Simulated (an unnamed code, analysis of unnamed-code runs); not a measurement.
# Na2MoO4 (Fd-3m): V_Na, q = −1, part 2 of 2

Wanted: the geometry of V_Na at charge −1 in Na2MoO4 (Fd-3m), and the states that it brings. We take a cell of 56 host atoms with 1 Na taken out.

unnamed code; plane-wave PAW DFT, PBEsol; relaxation and single points of a defect supercell at fixed charge in a uniform background.

So far: Set-up; Relaxing the atoms, PBEsol.

## (3) Levels and charges at this geometry

Level of this step: plane-wave PAW DFT, PBEsol; single point of a charged defect supercell on the structure relaxed with PBEsol; PAW set soft_1 (unnamed code).

This run also reports how far each state near the gap is spread.

The input, qm1.point/input.yaml:

```yaml
crystal:
  checkpoint: "../qm1.relax_smeared.run"
  host: checkpoint
total_charge: -1
basis:
  ecutwfc: 420
  xc_grid: 2
hamiltonian:
  xc: pbesol
  pseudopotentials: { kind: paw, paw: { folder: soft_1 }, xc_functional: pbe }
kpoints:
  mp_grid: { grid: [1, 1, 1] }
scf:
  occupations: { method: fermi_dirac, width: 0.01 }
  max_iter: 100
output:
  forces: true
  eigenvalues: true
  charged_corrections:
    epsilon: 2.94
    static_epsilon: 6.43
    defect_position: [0.375, 0.625, 0.875]
  eigenstates: { localisation: true }
  populations: true
  band_densities: [{ bands: [v1, v1] }, { bands: [c1, c1] }]
  write_density: true
  write_potential: true
  volumetric_format: npy
checkpoint:
  read: "../qm1.relax_smeared.run"
  write: "../qm1.point.run"
  compress: false
  write_wavefunctions: false
  write_every: 100000
```

The run is started by

```
> dft run input.yaml --threads 4 --pin off --max-ram 7536MiB --backend cpu --events-out ev --progress --plain --runs-dir out
```

Numbers of over 12 decimals in the logs are rounded to 6 here.

What it wrote:

```text
[...]
crystal.checkpoint: the structure is that of <dir>, a `relax` run, at its step 5: its result, under pbesol at a charge of -1 e; 55 atoms read, 0 with a starting moment; crystal.structure_sha256 for this input is
[...]
Crystal: 55 atoms, lattice volume = 750.087 Å³
Basis set: ecut = 420 eV, 14771 PW (Γ), exchange–correlation on 128×128×128 points (8 copies of the dense FFT grid, shifted against one another)
Bands: 275, of which v1, the nominal top of the filled ones, is band 220 counted from 1 (219 counted from 0)
Symmetry: 1 space group operations
[...]
k-points: 1
[...]
Stability of the state it starts from, as read at its close in the unpolarized treatment: not read negative (Ritz values of 1 − χ₀K, real part plus size of imaginary part, from 1.0 to 1.2, by its mixing steps under no symmetry)
[...]
SCF iter   1: F=—  HF=-79290.990123 eV  |F-HF|=—  |Δ(HF+E_count)|=         —  Δρ=3.20e-6  dr2=7.93e-8  ethr=5.70e-11  ⟨swp⟩=4.0  Hψ=438  notcnv=0
[...]
SCF iter   2: F=-79290.990123 eV  HF=-79290.990123 eV  |F-HF|=2.02e-8  |Δ(HF+E_count)|=   6.17e-9  Δρ=1.86e-6  dr2=2.81e-8  ethr=1.80e-11  ⟨swp⟩=7.0  Hψ=1380  notcnv=0
SCF 1 converged in 2 iterations: F = -79290.990123 eV  dr2 = 2.81e-8
[...]
SCF converged after 2 iterations
Free energy (F): -79290.990123 eV
[...]
Internal energy: -79290.990123 eV  (E = F + TS)
E sigma→0 (E₀):  -79290.990123 eV
Fermi energy:    6.141848 eV
[...]
--- Forces (eV/Å), atoms counted from 1 ---
  atom   1  Na     0.00024411     0.00085711    -0.00009469
  atom   2  Na     0.00183790    -0.00102479     0.00229704
  [... 3 atoms left out ...]
  atom   6  Na     0.00210621    -0.00231415     0.00144296
  atom   7  Na    -0.00152652     0.00194942    -0.00076251
  [... 2 atoms left out ...]
  atom  10  Na     0.00134712    -0.00289362     0.00167688
  [... 13 atoms left out ...]
  atom  24  O     -0.00052352     0.00226358    -0.00049462
  [... 4 atoms left out ...]
  atom  29  O      0.00121402    -0.00070913     0.00230052
  [... 3 atoms left out ...]
  atom  33  O      0.00223055     0.00034646     0.00005675
  [... 9 atoms left out ...]
  atom  43  O     -0.00180630     0.00042559    -0.00061900
  [... 5 atoms left out ...]
  atom  49  O      0.00124290    -0.00232627     0.00065632
  [... 3 atoms left out ...]
  atom  53  O     -0.00058764    -0.00046618    -0.00349963
  [... 2 atoms left out ...]
  max |Σ_I F_I| component: 9.86e-6 eV/Å
--- Charged-cell corrections in eV (Makov–Payne, q = -1.000 e, ε = 2.940 of the electrons, 6.430 with the ions) ---
[...]
E_corr1          = +0.764731  (monopole, q²α_M/2εL)
  F Makov-Payne    = n/a  (the rows are of the electrons' constant alone; dft place-levels tells what screens the charge)
[...]
--- Band table (eV) ---
[...]
--- Löwdin populations: 55 sites ---
  site symbol       q [e]
     0     Na      8.2650
     1     Na      8.2609
  [... 3 atoms left out ...]
     5     Na      8.2609
     6     Na      8.2609
  [... 2 atoms left out ...]
     9     Na      8.2609
  [... 13 atoms left out ...]
    23      O      6.6446
  [... 4 atoms left out ...]
    28      O      6.6445
  [... 3 atoms left out ...]
    32      O      6.6446
  [... 9 atoms left out ...]
    42      O      6.6446
  [... 5 atoms left out ...]
    48      O      6.6446
  [... 3 atoms left out ...]
    52      O      6.6445
  [... 2 atoms left out ...]
  spilling = 0.004820 (of n_electrons = 440.000000)
--- Band densities, each state counted as filled ---
  window                                       electrons  max residual (eV)  cut levels
  bands: [v1, v1]                               2.000000             1.4e-9           1
  bands: [c1, c1]                               2.000000             5.2e-5           1
```

Run time: 4.5 s. Hardware: 4 threads of Arm Neoverse V1, shared host; peak memory 0.89 GiB; 15 s of CPU time.

States next to the filling edge at the first k-point, on the run's own zero (eigenstates.tsv). The participation number counts the atoms that a state is spread over, of 55; bands count from 0.

| spin | band | energy (eV) | occupation | participation | largest share on | share |
| --- | --- | --- | --- | --- | --- | --- |
| both | 214 | 3.846 | 2.00 | 21.9 | O37 | 0.11 |
| both | 215 | 3.846 | 2.00 | 21.9 | O37 | 0.10 |
| both | 216 | 3.891 | 2.00 | 23.0 | O27 | 0.05 |
| both | 217 | 3.894 | 2.00 | 16.6 | O43 | 0.09 |
| both | 218 | 3.924 | 2.00 | 22.1 | O45 | 0.07 |
| both | 219 | 3.924 | 2.00 | 22.0 | O36 | 0.09 |
| both | 220 | 8.360 | 0.00 | 10.6 | Mo22 | 0.20 |
| both | 221 | 8.360 | 0.00 | 10.6 | Mo22 | 0.20 |
| both | 222 | 8.434 | 0.00 | 13.9 | Mo21 | 0.16 |
| both | 223 | 8.434 | 0.00 | 13.9 | Mo23 | 0.15 |
| both | 224 | 8.437 | 0.00 | 12.4 | Mo22 | 0.18 |

Under PBEsol at the zone centre alone, the highest filled state is spread over 22 of 55 atoms, and the lowest empty one, 4.44 eV above it, is spread over 11 of 55 atoms.

Valence electrons by atom (Löwdin), nearest atoms first, with the excess over far atoms of the same element, which can also hold differences between inequivalent host sites (the log counts sites from 0):

| atom | distance from the centre (Å) | electrons | excess |
| --- | --- | --- | --- |
| O29 | 2.51 | 6.644 | -0.066 |
| O24 | 2.52 | 6.645 | -0.066 |
| O43 | 2.52 | 6.645 | -0.066 |
| O33 | 2.52 | 6.645 | -0.066 |
| O49 | 2.52 | 6.645 | -0.066 |
| O53 | 2.52 | 6.644 | -0.066 |
| Na2 | 3.08 | 8.261 | -0.006 |
| Na7 | 3.08 | 8.261 | -0.006 |

Smooth density of the highest filled band in the ac plane at fractional y = 0.625, through the centre, with atoms of Na and O within 0.45 Å of it.

Ten steps, logarithmic in the rise over the least value, from '_' (0.00 Å⁻³) to '@' (0.12 Å⁻³), each cell a mean:
```
::::--++==::____________________::--::..________..
++####%%**--..____________..::::++**++::..______::
**@@@@%%**--..____________::++##%%@@##==..____..--
++%%##====::____________..--**%%%%%%**--..______::
--====....________________::==****====::________..
......______________..____..::--::....____::::..__
________________..::--::..__......______::==++--..
________________::++**++::..____________--##%%++::
______________..::##%%**--..__________..--####==..
______________::**@@%%++::____________..==**++..__
____________..--##@@%%==..____________..--==--..__
____________..::==**++--..______________..::..____
______..::::....::----..______..::::..____________
__....==**==::____..____..--====++==::____________
..==**##%%**::__________::++%%%%##++::____________
..==******++::__________..==####==--..____________
..::==--::::____..::..__..::==--..________________
__......______::==++==::........____________....__
______________--**%%##==..________________::--::..
____________..--##@@%%==..______________..==**==::
____________::++%%%%++::________________::++##++::
____________::++####==..______________..==%%%%==..
____________..--====::..______________..==****==__
____..::....__........__________________::----::__
```
Columns run along a (9.1 Å), rows up along c (9.1 Å). Atoms in or near the plane, at fractional coordinates: Na at (0.14, 0.64), Na at (0.61, 0.11), Na at (0.87, 0.38), O at (0.39, 0.60), O at (0.88, 0.12), O at (0.10, 0.89), O at (0.62, 0.38), O at (0.13, 0.37), O at (0.65, 0.86), O at (0.36, 0.15), O at (0.87, 0.63).

Smooth density of the lowest empty band in the ac plane at fractional y = 0.625, through the centre, with atoms of Na and O within 0.45 Å of it.

Ten steps, logarithmic in the rise over the least value, from '0' (0.00 × 1e-2 Å⁻³) to '9' (1.21 × 1e-2 Å⁻³), each cell a mean:
```
5224432111000001344200135
2578742100001232575200012
4999752100001368896200000
5885531000012479984100001
4542111000112356523431001
3331000012222222126641002
3210000124432100026641233
3223100136752000014435765
3235400138962000001279875
3124312469841000000378554
2211223479823321001355212
2233333355346641012333211
1245542111146633443321001
1147741000023248864213200
2358730000000158853125520
3589611100000278611103521
3466345410011356521100112
3221367523332344422111233
2101355357753332222211343
1000111279853212112332664
0000001589531035413467984
3100001588510024413578762
5300001355410001123455225
6400111233210000133320036
```
Columns run along a (9.1 Å), rows up along c (9.1 Å). Atoms in or near the plane, at fractional coordinates: Na at (0.14, 0.64), Na at (0.61, 0.11), Na at (0.87, 0.38), O at (0.39, 0.60), O at (0.88, 0.12), O at (0.10, 0.89), O at (0.62, 0.38), O at (0.13, 0.37), O at (0.65, 0.86), O at (0.36, 0.15), O at (0.87, 0.63).

Valence density in the ac plane at fractional y = 0.625, through the centre, with atoms of Na and O within 0.45 Å of it. It is the smooth field of the valence electrons, not physical close to the nuclei.

Ten steps, logarithmic in the rise over the least value, from '0' (0 e/Å³) to '9' (19 e/Å³), each cell a mean:
```
2343200000000011211000111
3566410000000024542100001
3677410000000136763100001
2465310000000136764200001
1233100000000024553110000
0011000000000012222211110
0023210001100000111233321
0268730124421000001246642
1289941246642000001257752
0268731257752100000246642
0013210246642100000123321
0001000123322111100001110
0122210001111233310001210
1245531000011356531036741
1367641000001367741159972
1367642100001356631148861
0235432110000134320014420
0012222222100011100001100
0000112345320011100012211
0000012467531146510135542
1000002477631279841147763
1000001355421279841146763
1100000122110145410124542
2211000000000001100012222
```
Columns run along a (9.1 Å), rows up along c (9.1 Å). Atoms in or near the plane, at fractional coordinates: Na at (0.14, 0.64), Na at (0.61, 0.11), Na at (0.87, 0.38), O at (0.39, 0.60), O at (0.88, 0.12), O at (0.10, 0.89), O at (0.62, 0.38), O at (0.13, 0.37), O at (0.65, 0.86), O at (0.36, 0.15), O at (0.87, 0.63).

From the caveats of place-levels on the PBEsol run of this state at the zone centre alone, each cut to its opening words:

- charge −1: it parts from the run at its places by a charge that spreads by about 3.6 Å along one vector (1.6 Å or more is wide), by its potential at epsilon 2.94, taken [...]
- charge −1: its only k-point is the zone centre, where a defect's energies can be off by tenths of an eV or more

## (4) Results

```json
{
 "charge": "−1",
 "total moment": "none, the run has no spin polarisation",
 "energy gained in the first finished relaxation of this state as set up": "1.94 eV, from the randomly displaced start",
 "largest displacement from the ideal sites": "0.14 Å",
 "atoms nearest to the centre": "O 2.51, O 2.52, O 2.52, O 2.52, O 2.52, O 2.52 Å",
 "highest filled state at the first k-point": "spread over 22 of 55 atoms",
 "lowest empty state at the first k-point": "4.44 eV above it, spread over 11 of 55 atoms"
}
```

In words: At charge −1 the cell relaxes by 1.94 eV from its start (a figure that depends in part on that start) in its first finished relaxation; after the last one (PBEsol) atoms stand up to 0.14 Å from the ideal sites; at the first k-point the highest filled state is spread over 22 of 55 atoms and the lowest empty one lies 4.44 eV above it. place-levels (PBEsol) holds charge −1 at 0 μB, and puts (0/−1) at 0.28 eV above the valence top, with a gap of 4.45 eV. The energy fell by 1.938 eV from the randomly displaced start; against the sites as typed, Na7 ends farthest off, by 0.14 Å, once the mean shift is taken out. Against a neutral run at the same places, place-levels reads the difference in charge as wide (3.62 Å where it is widest against the cell, wide from 1.57 Å); the carrier so read can be that of either run. Keep in mind: sampling at the zone centre alone can move energies of charged and open-shell states by tenths of an eV or more in cells of this size; PBEsol makes the gap too small and tends to spread out bound carriers.

[Logs are printed without paths, hosts, clocks, repeated set-up lines and the standing remarks that a program may print on its own settings, such as how far it seeks lower states.]

[Hosts, paths, dates, database ids (printed as entryN), source tags and the programs' standing remarks are cut or masked in the printed files.]

[A defect's name tells the site on which it was built; relaxed atoms can leave that site.]

[For some hosts the program warned that the k-mesh of the response run may be too coarse for force constants and the static dielectric constant; such warnings are not shown here.]
